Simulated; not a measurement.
**The valence band of Ge3N4 as photoemission sees it**

Aim: the valence spectrum of Ge3N4 from He I to hard X-rays, and which orbitals make each feature.

Program: an electronic-structure code. Level of theory: DFT, PBE, plane-wave PAW, default files, scalar-relativistic, in the first sound run; inputs show where later runs differ. Results are calculated unless marked as measured.

## Step 1: Starting point

The structure is hexagonal, space group P6_3/m (No. 176). The conventional cell has a = 8.051 Å, b = 8.051 Å, c = 3.084 Å, α = 90.00°, β = 90.00°, γ = 120.00°. Ge has 4 N at 1.83 to 1.85 Å nearest. Nearest to N lie 3 Ge at 1.84 to 1.85 Å. Nearest to N lie 3 Ge at 1.83 Å. Farther neighbours and most contacts between anions are not listed.

Coordinates:

```xyz
14
Lattice="8.0509 0.0000 0.0000 -4.0255 6.9723 0.0000 0.0000 0.0000 3.0835" Properties=species:S:1:pos:R:3 pbc="T T T"
Ge   -1.7020    5.3304    0.7709
Ge    2.5836    1.1912    2.3126
Ge    3.7653    4.1392    2.3126
Ge    0.2602    2.8331    0.7709
Ge    1.4418    5.7811    0.7709
Ge    5.7275    1.6419    2.3126
N     1.1102    2.3034    2.3126
N     2.5499    0.1902    0.7709
N    -2.5858    4.8591    2.3126
N     6.6112    2.1132    0.7709
N     2.9152    4.6689    0.7709
N     1.4755    6.7821    2.3126
N     0.0000    4.6482    0.7709
N     4.0255    2.3241    2.3126
```

## Step 2: The base run

The base run gives the projected DOS, from which the spectra are built. The DOS is taken on a denser mesh than the density.

File input.yaml:

```yaml
crystal:
  lattice:
    - [8.0509314886, 0.0, 0.0]
    - [-4.0254657443, 6.9723111933, 0.0]
    - [0.0, 0.0, 3.08352139]
  atoms:
    - { symbol: Ge, position: [0.1708517, 0.7645155, 0.25] }
    - { symbol: Ge, position: [0.4063362, 0.1708517, 0.75] }
    - { symbol: Ge, position: [0.7645155, 0.5936638, 0.75] }
    - { symbol: Ge, position: [0.2354845, 0.4063362, 0.25] }
    - { symbol: Ge, position: [0.5936638, 0.8291483, 0.25] }
    - { symbol: Ge, position: [0.8291483, 0.2354845, 0.75] }
    - { symbol: "N", position: [0.30308538, 0.3303684, 0.75] }
    - { symbol: "N", position: [0.3303684, 0.02728302, 0.25] }
    - { symbol: "N", position: [0.02728302, 0.69691462, 0.75] }
    - { symbol: "N", position: [0.97271698, 0.30308538, 0.25] }
    - { symbol: "N", position: [0.69691462, 0.6696316, 0.25] }
    - { symbol: "N", position: [0.6696316, 0.97271698, 0.75] }
    - { symbol: "N", position: [0.3333333333, 0.6666666667, 0.25] }
    - { symbol: "N", position: [0.6666666667, 0.3333333333, 0.75] }
kpoints:
  mp_grid: { grid: [3, 3, 8] }
  band_path:
    path:
      - [[0.0, 0.0, 0.0], [0.5, 0.0, 0.0], [0.333333, 0.333333, 0.0], [0.0, 0.0, 0.0], [0.0, 0.0, 0.5], [0.5, 0.0, 0.5], [0.333333, 0.333333, 0.5], [0.0, 0.0, 0.5]]
      - [[0.5, 0.0, 0.5], [0.5, 0.0, 0.0]]
      - [[0.333333, 0.333333, 0.5], [0.333333, 0.333333, 0.0]]
    npoints: 6
scf:
  occupations: { method: fermi_dirac, width: 0.02 }
  n_extra_bands: 32
hamiltonian:
  xc: pbe
  pseudopotentials: { kind: paw }
output:
  forces: true
  stress: true
  dos:
    projected: true
    de: 0.05
    e_range: [-30, 12]
    nscf_kmesh: { grid: [6, 6, 12] }
  fatbands: true
```

On the command line:

```sh
$ dft run input.yaml --threads 4 --pin off --max-ram 12288MiB --backend cpu --events-out ev --progress --plain --runs-dir out
```

Numbers of over 12 decimals in the logs are rounded to 6 here.

The log of the run:

```text
scf.n_extra_bands = 32 over 62 filled bands (N_el = 124.0): the run solves 94 bands
Engine: dft, x86_64-unknown-linux-gnu
Pseudopotentials: kind: paw
Pseudopotential: Ge, paw, valence charge 14, recommended cutoff 420 eV (normal), Ge.paw
Pseudopotential: N, paw, valence charge 5, recommended cutoff 420 eV (normal), N.paw
Functional definition: PBE
  parameter kappa = 0.804
  parameter beta = 0.066725
  exchange = pbe_x(kappa = kappa, mu = beta*pi^2/3)
  correlation = pbe_c(beta = beta)
Crystal: 14 atoms, lattice volume = 173.089 Å³
Basis set: ecut = 420 eV, 3377 PW (Γ), exchange–correlation on 108×108×48 points (8 copies of the dense FFT grid, shifted against one another)
Bands: 94, of which v1, the nominal top of the filled ones, is band 62 counted from 1 (61 counted from 0)
Symmetry: 12 space group operations
Space group: P63/m (ITA 176), of the structure as read, at distance tolerance 5.6e-5 Å
k-points: 15 of 72
Non-local potential: Ge, projectors of the file, l = 0: 2, l = 1: 2, l = 2: 3, l = 3: 1
Non-local potential: N, projectors of the file, l = 0: 2, l = 1: 2, l = 2: 1
PAW form: soft (Blöchl's): semilocal exchange-correlation on the pseudo side does not see the compensation charge
PAW one-centre angular grid: Ge, 590 points (default); XC on 64 Gauss nodes
PAW one-centre angular grid: N, 110 points (default); XC on 64 Gauss nodes
Initial density: superposition of atomic densities (neutral atoms: chi_scale 0, normalization atom), corrected by the library's trained network
Initial wavefunctions: pseudopotential atomic-orbital guess
Functional: x = pbe(κ = 0.804, μ = 0.219515), c = pbe(β = 0.066725)
SCF iter   1: F=—  HF=-28841.920234 eV  |F-HF|=—  |Δ(HF+E_count)|=         —  Δρ=2.20e-3  dr2=1.01e-2  ethr=1.77e-3  ⟨swp⟩=6.0  Hψ=5881  notcnv=0  defer=16
preconditioner: auto → Resta (q_TF=auto, 2.581 Å⁻¹)  ε∞=2.7  [insulator: Δε(μ)=2.202 eV  Ē_g=24.296 eV  σ=0.020 eV  W_gap=1.00  n_scr=56 (ndim 8)  ℏωp=31.4 eV  f_vac=0.076  D(μ)=0.00/eV (n_scr^D=0)  ε∞_Penn≈2.7]
SCF iter   2: F=—  HF=-28841.914624 eV  |F-HF|=—  |Δ(HF+E_count)|=   5.61e-3  Δρ=1.03e-3  dr2=1.62e-3  ethr=8.12e-6  ⟨swp⟩=2.0  Hψ=2645  notcnv=0  defer=395
SCF iter   3: F=—  HF=-28841.915036 eV  |F-HF|=—  |Δ(HF+E_count)|=   4.12e-4  Δρ=4.34e-4  dr2=3.35e-4  ethr=1.30e-6  ⟨swp⟩=2.0  Hψ=1971  notcnv=0  defer=395
SCF iter   4: F=—  HF=-28841.915102 eV  |F-HF|=—  |Δ(HF+E_count)|=   6.57e-5  Δρ=1.48e-4  dr2=5.38e-5  ethr=2.70e-7  ⟨swp⟩=2.0  Hψ=1839  notcnv=0  defer=395
SCF iter   5: F=—  HF=-28841.915105 eV  |F-HF|=—  |Δ(HF+E_count)|=   3.75e-6  Δρ=6.58e-5  dr2=9.73e-6  ethr=4.34e-8  ⟨swp⟩=2.0  Hψ=1481  notcnv=0  defer=395
SCF iter   6: F=—  HF=-28841.915109 eV  |F-HF|=—  |Δ(HF+E_count)|=   4.04e-6  Δρ=3.35e-5  dr2=2.51e-6  ethr=7.85e-9  ⟨swp⟩=2.0  Hψ=1469  notcnv=0  defer=395
SCF iter   7: F=—  HF=-28841.915111 eV  |F-HF|=—  |Δ(HF+E_count)|=   1.19e-6  Δρ=1.14e-5  dr2=2.01e-7  ethr=2.02e-9  ⟨swp⟩=2.3  Hψ=1690  notcnv=0  defer=395
SCF iter   8: F=-28841.915111 eV  HF=-28841.915111 eV  |F-HF|=5.68e-8  |Δ(HF+E_count)|=   4.24e-7  Δρ=2.89e-6  dr2=1.53e-8  ethr=8.06e-11  ⟨swp⟩=10.1  Hψ=6699  notcnv=0
SCF 1 converged in 8 iterations: F = -28841.915111 eV  dr2 = 1.53e-8
  greatest PAW one-centre occupation: 0.999 electrons in one spin orbital (limit 2), on the Ge atom at site 5 (counted from 0), in its partial waves of l = 2
NSCF: frozen V_eff on 57 k-points
NSCF: frozen V_eff on 56 k-points
SCF converged after 8 iterations
Free energy (F): -28841.915111 eV
Harris-Foulkes:  -28841.915111 eV  (|F-HF|=5.68e-8)
Internal energy: -28841.915111 eV  (E = F + TS)
E sigma→0 (E₀):  -28841.915111 eV
Fermi energy:    9.968066 eV
--- Per-component energies (eV) ---
  E_band       = -803.118988
  E_kinetic    = 1729.260305
  E_local      = -16755.614867  (includes V_loc(G=0)·N_el)
  E_nonlocal   = 2909.477724
  E_hartree    = 7196.168876
  E_xc         = -931.998746
  E_vxc        = -997.521302  (∫ρ·V_xc dr)
  E_paw        = -13169.021687  (= ΣΔE_a)
  E_vpaw       = -2081.053966  (= ΣTr[D̂ρ^β])
  E_aug_tail   = 0.002219  (compensation charges beyond the density's cutoff)
  E_ewald      = -9820.188934
  E_smearing   = -0.000000  (= −TS)
  E_closure    = 0.000000  (closes the sum)
  Σ components = -28841.915111   (vs F -28841.915111, Δ=0.00e0)
--- Forces (eV/Å), atoms counted from 1 ---
  atom   1  Ge    -0.05401905    -0.02719466    -0.00000000
  atom   2  Ge    -0.00345826    -0.06037920    -0.00000000
  atom   3  Ge    -0.05056079     0.03318454     0.00000000
  atom   4  Ge     0.05056079    -0.03318454    -0.00000000
  atom   5  Ge     0.00345826     0.06037920     0.00000000
  atom   6  Ge     0.05401905     0.02719466     0.00000000
  atom   7  N      0.02547402     0.00379065     0.00000000
  atom   8  N      0.01601981    -0.02016582     0.00000000
  atom   9  N     -0.00945421    -0.02395647     0.00000000
  atom  10  N      0.00945421     0.02395647    -0.00000000
  atom  11  N     -0.02547402    -0.00379065    -0.00000000
  atom  12  N     -0.01601981     0.02016582    -0.00000000
  atom  13  N      0.00000000     0.00000000    -0.00000000
  atom  14  N     -0.00000000    -0.00000000     0.00000000
  max |Σ_I F_I| component: 3.47e-18 eV/Å
--- Stress (GPa, compression-positive) ---
        5.573067      -0.000000      -0.000000
        0.000000       5.573067       0.000000
       -0.000000       0.000000       5.995609
  P = ⅓ Tr σ = 5.7139 GPa (57.139 kbar)
--- Band table (eV; the first three rows and the last of 15) ---
  k-point 0: bands = [... 58 lower, 8.0194, 8.4306, 8.6506, 8.8775, 11.0380, 12.3832, 12.3832, 12.5862, ... 28 higher]
  k-point 1: bands = [... 58 lower, 7.9767, 8.0974, 8.1966, 8.8358, 11.8466, 13.0345, 13.0345, 13.6795, ... 28 higher]
  k-point 2: bands = [... 58 lower, 7.7418, 7.8963, 7.8963, 8.7257, 13.1090, 13.5345, 13.5345, 14.9089, ... 28 higher]
  k-point 14: bands = [... 58 lower, 7.8511, 7.8511, 7.9190, 7.9190, 12.9044, 12.9044, 13.9257, 13.9257, ... 28 higher]
```

It took 14 s on 4 threads of AMD EPYC 9R45 (Zen 5), shared host; peak memory 1 GiB.

Numbers from this step:

```yaml
free_energy: -28841.9151 eV
fermi_energy: 9.968 eV
symmetry_operations: 12
pressure: 5.714 GPa
gap_on_the_k_mesh: 2.160 eV
zero_of_energy: valence-band maximum
share_of_occupied_states_in_no_projected_shell: 0.0033 of the occupied states in the window
gap_on_the_path: 2.160 eV
least_direct_gap_on_the_path: 2.160 eV
valence_top_on_path: 0 eV
```

Electronic bands along the path, in eV, zero at the valence-band maximum; v1 is the highest filled band, c1 the lowest empty one:

| point | v4 | v3 | v2 | v1 | c1 | c2 | c3 | c4 |
| --- | --- | --- | --- | --- | --- | --- | --- | --- |
| Γ | -0.86 | -0.45 | -0.23 | 0.00 | 2.16 | 3.51 | 3.51 | 3.71 |
| halfway | -0.94 | -0.47 | -0.18 | -0.01 | 2.72 | 3.50 | 3.77 | 3.81 |
| M | -1.08 | -0.51 | -0.11 | -0.05 | 3.25 | 3.49 | 3.90 | 3.95 |
| halfway | -1.00 | -0.61 | -0.10 | -0.06 | 3.40 | 3.60 | 3.87 | 3.94 |
| K | -0.82 | -0.82 | -0.08 | -0.08 | 3.59 | 3.80 | 3.80 | 3.95 |
| halfway | -0.92 | -0.51 | -0.17 | -0.02 | 2.86 | 3.56 | 3.74 | 3.84 |
| Γ | -0.86 | -0.45 | -0.23 | 0.00 | 2.16 | 3.51 | 3.51 | 3.71 |
| halfway | -1.14 | -0.98 | -0.98 | -0.15 | 4.23 | 4.66 | 4.66 | 6.03 |
| A | -1.21 | -1.21 | -1.21 | -1.21 | 4.38 | 4.38 | 4.38 | 4.38 |
| halfway | -1.18 | -1.18 | -0.98 | -0.98 | 4.16 | 4.16 | 4.68 | 4.68 |
| L | -1.13 | -1.13 | -0.88 | -0.88 | 3.92 | 3.92 | 5.06 | 5.06 |
| halfway | -1.09 | -1.09 | -0.91 | -0.91 | 3.97 | 3.97 | 5.06 | 5.06 |
| H | -1.03 | -1.03 | -0.96 | -0.96 | 4.03 | 4.03 | 5.05 | 5.05 |
| halfway | -1.16 | -1.16 | -0.96 | -0.96 | 4.12 | 4.12 | 4.75 | 4.75 |
| A | -1.21 | -1.21 | -1.21 | -1.21 | 4.38 | 4.38 | 4.38 | 4.38 |
| jump to L | -1.13 | -1.13 | -0.88 | -0.88 | 3.92 | 3.92 | 5.06 | 5.06 |
| halfway | -1.03 | -0.96 | -0.81 | -0.47 | 4.04 | 4.70 | 5.16 | 5.44 |
| M | -1.08 | -0.51 | -0.11 | -0.05 | 3.25 | 3.49 | 3.90 | 3.95 |
| jump to H | -1.03 | -1.03 | -0.96 | -0.96 | 4.03 | 4.03 | 5.05 | 5.05 |
| halfway | -1.20 | -1.09 | -0.68 | -0.68 | 4.45 | 4.45 | 4.77 | 5.88 |
| K | -0.82 | -0.82 | -0.08 | -0.08 | 3.59 | 3.80 | 3.80 | 3.95 |

Of the projections kept (Ge s, Ge p, N s, N p, not projected), the largest for each band there; the rest of the weight can lie on other orbitals:

| point | v4 | v3 | v2 | v1 | c1 | c2 | c3 | c4 |
| --- | --- | --- | --- | --- | --- | --- | --- | --- |
| Γ | N p 0.97 | N p 0.92 | N p 0.95 | N p 0.98 | Ge s 0.53 | Ge p 0.31 | Ge p 0.31 | Ge p 0.35 |
| M | N p 0.93 | N p 0.96 | N p 0.97 | N p 0.97 | Ge s 0.39 | N s 0.34 | Ge p 0.34 | Ge p 0.35 |
| K | N p 0.92 | N p 0.92 | N p 0.97 | N p 0.97 | Ge s 0.37 | Ge s 0.37 | Ge s 0.37 | Ge p 0.39 |
| Γ | N p 0.97 | N p 0.92 | N p 0.95 | N p 0.98 | Ge s 0.53 | Ge p 0.31 | Ge p 0.31 | Ge p 0.35 |
| A | N p 0.96 | N p 0.96 | N p 0.96 | N p 0.96 | Ge p 0.43 | Ge p 0.43 | Ge p 0.43 | Ge p 0.43 |
| L | N p 0.96 | N p 0.96 | N p 0.96 | N p 0.96 | Ge p 0.32 | Ge p 0.32 | Ge p 0.34 | Ge p 0.34 |

The DOS has structure finer than the step of the table below, so its rows give means over 2 eV, whole bins alone (the curve runs from -26.0 to 13.1 eV). Peaks (eV: height): total -24.3: 260; N 2p -4.2: 8.06, -2.3: 6.50, -1.6: 7.53, -1.0: 15.0; Ge 4p -13.8: 5.56, 6.7: 4.23, 9.1: 5.00, 9.7: 4.21; Ge 4s -9.4: 2.82, -9.0: 1.39, 4.1: 2.03, 5.0: 1.38; N 2s -14.4: 5.22, -13.8: 14.3, 4.1: 1.81.

DOS against E, zero at the valence-band maximum; means over each step; values in states/eV/cell:

| E (eV) | total | N 2p | Ge 4p | Ge 4s | N 2s | Ge 3d |
| --- | --- | --- | --- | --- | --- | --- |
| -24 | 30.0 | 0.0798 | 0.0177 | 0.00435 | 0.0951 | 29.8 |
| -22 | 0 | 0 | 0 | 0 | 0 | 0 |
| -20 | 0 | 0 | 0 | 0 | 0 | 0 |
| -18 | 0.389 | 0.00705 | 0.0426 | 0.144 | 0.192 | 0.00103 |
| -16 | 3.41 | 0.129 | 0.642 | 0.794 | 1.80 | 0.0313 |
| -14 | 4.20 | 0.0593 | 1.10 | 0.199 | 2.75 | 0.0670 |
| -12 | 0 | 0 | 0 | 0 | 0 | 0 |
| -10 | 1.50 | 0.765 | 0.101 | 0.567 | 0.0567 | 0.00228 |
| -8 | 2.84 | 1.48 | 0.328 | 0.735 | 0.278 | 0.0101 |
| -6 | 3.95 | 2.43 | 1.03 | 0.270 | 0.184 | 0.0129 |
| -4 | 6.89 | 4.94 | 1.64 | 0.105 | 0.147 | 0.0285 |
| -2 | 6.02 | 5.28 | 0.432 | 0.0279 | 0.164 | 0.0207 |
| 0 | 2.80 | 2.67 | 0.0571 | 0.00410 | 0.0245 | 0.00668 |
| 2 | 0.0563 | 0.00623 | 0.00203 | 0.0256 | 0.0211 | 0 |
| 4 | 3.60 | 0.534 | 1.05 | 0.954 | 0.840 | 0.00201 |
| 6 | 6.11 | 1.13 | 2.60 | 0.863 | 0.690 | 0.00382 |
| 8 | 6.54 | 1.52 | 2.91 | 0.708 | 0.282 | 0.00407 |
| 10 | 7.17 | 1.49 | 3.27 | 0.405 | 0.171 | 0.00360 |
| 12 | 4.62 | 0.392 | 0.942 | 0.0690 | 0.0599 | 0.00122 |

Sums over each group's atoms; a table of it gives point samples, which can step over narrow peaks. Table of DOS of the group by E, zero at the valence-band maximum; values in states/eV:

| E (eV) | N7: N 2p | N13: N 2p | Ge1: Ge 4p | Ge1: Ge 4s | N7: N 2s | N13: N 2s | Ge1: Ge 3d |
| --- | --- | --- | --- | --- | --- | --- | --- |
| -24 | 0.00456 | 0.00167 | 9.0e-4 | 9.8e-5 | 3.1e-4 | 7.5e-5 | 9.55 |
| -22 | 0 | 0 | 0 | 0 | 0 | 0 | 0 |
| -20 | 0 | 0 | 0 | 0 | 0 | 0 | 0 |
| -18 | 0 | 0 | 0 | 0 | 0 | 0 | 0 |
| -16 | 0.0826 | 0.0251 | 0.538 | 0.661 | 1.11 | 0.314 | 0.0237 |
| -14 | 0.0312 | 0.00935 | 2.68 | 0.0607 | 4.08 | 2.28 | 0.161 |
| -12 | 0 | 0 | 0 | 0 | 0 | 0 | 0 |
| -10 | 0.00898 | 0.00334 | 0.00219 | 0.00854 | 5.3e-4 | 5.5e-5 | 0 |
| -8 | 1.66 | 0.292 | 0.478 | 0.913 | 0.180 | 0.184 | 0.0130 |
| -6 | 1.55 | 0.405 | 0.890 | 0.183 | 0.111 | 0.0291 | 0.00971 |
| -4 | 4.37 | 1.58 | 1.90 | 0.128 | 0.142 | 0.0485 | 0.0349 |
| -2 | 1.62 | 0.859 | 0.223 | 0.0159 | 0.0676 | 0.0595 | 0.0102 |
| 0 | 0.274 | 0.865 | 0.0161 | 3.0e-4 | 0.00129 | 1.1e-4 | 0.00275 |
| 2 | 0 | 0 | 0 | 0 | 0 | 0 | 0 |
| 4 | 0.639 | 0.160 | 1.82 | 1.81 | 1.26 | 0.339 | 0.00359 |
| 6 | 1.16 | 0.173 | 3.42 | 1.07 | 0.366 | 0.525 | 0.00494 |
| 8 | 0.824 | 0.197 | 2.26 | 0.426 | 0.146 | 0.0614 | 0.00280 |
| 10 | 1.04 | 0.542 | 3.36 | 0.447 | 0.170 | 0.0343 | 0.00349 |
| 12 | 0.360 | 0.140 | 1.14 | 0.105 | 0.0451 | 0.0295 | 0.00177 |

Simulated valence spectra by photon energy, shown to 13 eV, since a deeper line would dwarf them at some energies; the 100 % can be that line's tail at the edge; this run's widths, added to any smearing of the DOS itself: Gaussian 0.6 eV, Lorentzian 0.2 eV plus 0.05 an eV of depth. Intensity against binding energy, zero at the valence-band maximum; values in % of the maximum within 13 eV:

| binding energy (eV) | 21.2 eV | 100 eV | 1486.7 eV | 8047.8 eV | 9251.7 eV |
| --- | --- | --- | --- | --- | --- |
| -1 | 2.52 | 3.73 | 5.71 | 1.39 | 1.27 |
| 0 | 25.0 | 25.7 | 13.4 | 3.01 | 2.74 |
| 1 | 98.4 | 98.2 | 45.4 | 12.1 | 11.0 |
| 2 | 50.4 | 52.5 | 40.2 | 13.6 | 12.5 |
| 3 | 47.6 | 48.7 | 52.8 | 21.3 | 19.7 |
| 4 | 68.4 | 69.0 | 92.9 | 42.5 | 39.5 |
| 5 | 51.6 | 53.0 | 86.0 | 44.3 | 41.7 |
| 6 | 32.1 | 35.6 | 72.5 | 44.6 | 42.9 |
| 7 | 19.5 | 25.9 | 66.3 | 51.4 | 50.5 |
| 8 | 20.4 | 29.3 | 87.4 | 79.6 | 79.1 |
| 9 | 19.2 | 28.3 | 95.9 | 98.5 | 98.5 |
| 10 | 7.88 | 14.4 | 49.5 | 43.9 | 43.7 |
| 11 | 1.83 | 8.29 | 27.6 | 12.7 | 12.2 |
| 12 | - | 9.99 | 34.4 | 12.3 | 11.6 |

Maxima picked by a test of local sharpness, so broad peaks and shoulders can be missing; peaks within 0.45 eV of a curve's cut are left out. Valence peaks, by row:

| photon energy (eV) | binding energy (eV) | height (% of the maximum within 13 eV) | main shell | its share (%) |
| --- | --- | --- | --- | --- |
| 21.2 | 7.898 | 20.48 | N 2p | 94.48 |
| 21.2 | 4.198 | 70.89 | N 2p | 92.54 |
| 21.2 | 2.348 | 51.66 | N 2p | 97.01 |
| 21.2 | 1.098 | 100 | N 2p | 99.11 |
| 100 | 24.35 | 1295 | Ge 3d | 99.82 |
| 100 | 14.15 | 58.71 | N 2s | 76.53 |
| 100 | 7.948 | 29.37 | N 2p | 62.71 |
| 100 | 4.198 | 71.37 | N 2p | 87.47 |
| 100 | 2.348 | 53.66 | N 2p | 88.89 |
| 100 | 1.098 | 100 | N 2p | 94.32 |
| 1487 | 24.35 | 4023 | Ge 3d | 99.85 |
| 1487 | 14.2 | 224.1 | N 2s | 61.66 |
| 1487 | 9.098 | 96.09 | Ge 4s | 64.91 |
| 1487 | 4.348 | 100 | Ge 4p | 57.9 |
| 1487 | 1.248 | 48.72 | N 2p | 37.55 |
| 8048 | 24.35 | 314.7 | Ge 3d | 99.08 |
| 8048 | 15.35 | 104.9 | Ge 4s | 53.52 |
| 8048 | 9.148 | 100 | Ge 4s | 91.27 |
| 8048 | 4.398 | 46.89 | Ge 4p | 59.54 |
| 8048 | 1.398 | 14.34 | Ge 4p | 38.17 |
| 9252 | 24.35 | 245.7 | Ge 3d | 98.89 |
| 9252 | 15.4 | 100.6 | Ge 4s | 57.07 |
| 9252 | 9.148 | 100 | Ge 4s | 92.24 |
| 9252 | 4.398 | 43.68 | Ge 4p | 57.71 |
| 9252 | 1.398 | 13.18 | Ge 4p | 37.49 |

The intensity has structure finer than the step of the table below, so its rows give means over 1 eV, whole bins alone (the curve runs from -26.0 to 1.38 eV). Peaks (eV: height): Ge K-beta valence -14.4: 58.3, -4.5: 100.0; Ge K-beta valence, E along x -14.3: 56.1, -4.5: 104; Ge K-beta valence, E along y -14.3: 56.1, -4.5: 104; Ge K-beta valence, E along z -14.6: 63.3, -4.5: 92.3; Ge L3-N1 -15.8: 70.0, -8.9: 99.9.

Shapes are the site's partial DOS without matrix elements, which overweights lines from ligand s bands. Intensity against emission energy less the core level's binding energy, zero at the valence-band maximum; means over each step; 7 of 9 lines; values in % of the unpolarised maximum:

| emission energy less the core level's binding energy (eV) | Ge K-beta valence | Ge K-beta valence, E along x | Ge K-beta valence, E along y | Ge K-beta valence, E along z | Ge L3-N1 | N K | N K, E along x |
| --- | --- | --- | --- | --- | --- | --- | --- |
| -25 | 2.47 | 2.38 | 2.38 | 2.65 | 1.53 | 0.608 | 0.596 |
| -24 | 2.86 | 2.75 | 2.75 | 3.08 | 1.85 | 0.743 | 0.727 |
| -23 | 3.19 | 3.06 | 3.06 | 3.44 | 2.14 | 0.313 | 0.307 |
| -22 | 3.78 | 3.62 | 3.62 | 4.10 | 2.74 | 0.176 | 0.173 |
| -21 | 4.83 | 4.61 | 4.61 | 5.28 | 3.84 | 0.154 | 0.152 |
| -20 | 6.66 | 6.33 | 6.33 | 7.34 | 5.99 | 0.166 | 0.164 |
| -19 | 10.1 | 9.49 | 9.49 | 11.2 | 11.2 | 0.210 | 0.209 |
| -18 | 16.7 | 15.7 | 15.7 | 18.8 | 25.8 | 0.359 | 0.359 |
| -17 | 28.2 | 26.3 | 26.3 | 32.0 | 52.1 | 0.833 | 0.841 |
| -16 | 42.7 | 39.8 | 39.8 | 48.6 | 68.4 | 1.50 | 1.49 |
| -15 | 55.0 | 51.9 | 51.9 | 61.1 | 59.2 | 1.66 | 1.70 |
| -14 | 55.0 | 53.6 | 53.6 | 57.6 | 33.4 | 1.09 | 1.14 |
| -13 | 37.9 | 37.8 | 37.8 | 38.2 | 16.9 | 0.710 | 0.714 |
| -12 | 23.5 | 23.3 | 23.3 | 23.8 | 14.0 | 0.876 | 0.866 |
| -11 | 19.0 | 18.7 | 18.7 | 19.5 | 22.3 | 1.84 | 1.85 |
| -10 | 21.7 | 21.2 | 21.2 | 22.7 | 59.4 | 8.69 | 8.71 |
| -9 | 29.0 | 28.6 | 28.6 | 29.6 | 96.9 | 18.7 | 18.4 |
| -8 | 38.6 | 39.1 | 39.1 | 37.5 | 83.4 | 19.5 | 18.4 |
| -7 | 53.3 | 53.9 | 53.9 | 52.2 | 56.7 | 19.9 | 18.6 |
| -6 | 75.6 | 76.6 | 76.6 | 73.7 | 37.8 | 30.8 | 28.6 |
| -5 | 95.4 | 98.5 | 98.5 | 89.1 | 25.9 | 50.6 | 49.9 |
| -4 | 94.2 | 97.6 | 97.6 | 87.4 | 17.6 | 63.4 | 59.8 |
| -3 | 69.8 | 72.0 | 72.0 | 65.5 | 10.3 | 49.3 | 44.8 |
| -2 | 45.7 | 47.0 | 47.0 | 43.0 | 6.60 | 58.1 | 62.3 |
| -1 | 28.9 | 29.3 | 29.3 | 28.0 | 4.91 | 88.8 | 108 |
| 0 | 16.7 | 16.6 | 16.6 | 16.9 | 2.65 | 29.6 | 25.1 |

Window up to 13.1 eV. Shell moments, by row:

| element | shell | occupied states an atom | centre of occupied part (eV) | rms width of occupied part (eV) | centre up to the window's top (eV) | rms width up to the window's top (eV) |
| --- | --- | --- | --- | --- | --- | --- |
| Ge | 4s | 0.9501 | -11.1 | 4.214 | -2.024 | 9.414 |
| Ge | 4p | 1.796 | -8.212 | 5.057 | 2.729 | 8.449 |
| Ge | 3d | 9.994 | -24.26 | 1.196 | -24.25 | 1.393 |
| N | 2s | 1.423 | -13.7 | 3.855 | -8.446 | 9.381 |
| N | 2p | 4.461 | -3.891 | 3.132 | -1.228 | 5.79 |

(Continued in part 2 of 2.)

[Logs are printed without paths, hosts, clocks, repeated set-up lines and the standing remarks that a program may print on its own settings, such as how far it seeks lower states.]

[Hosts, paths, dates, database ids (printed as entryN), source tags and the programs' standing remarks are cut or masked in the printed files.]

[Maps of the electrostatic potential energy from the program leave out the sawtooth potential of an applied field or a dipole correction, so their vacuum need not be flat; work functions include it.]

[Peak lists hold at most the 14 tallest peaks of each spectrum; further lines can be left out.]
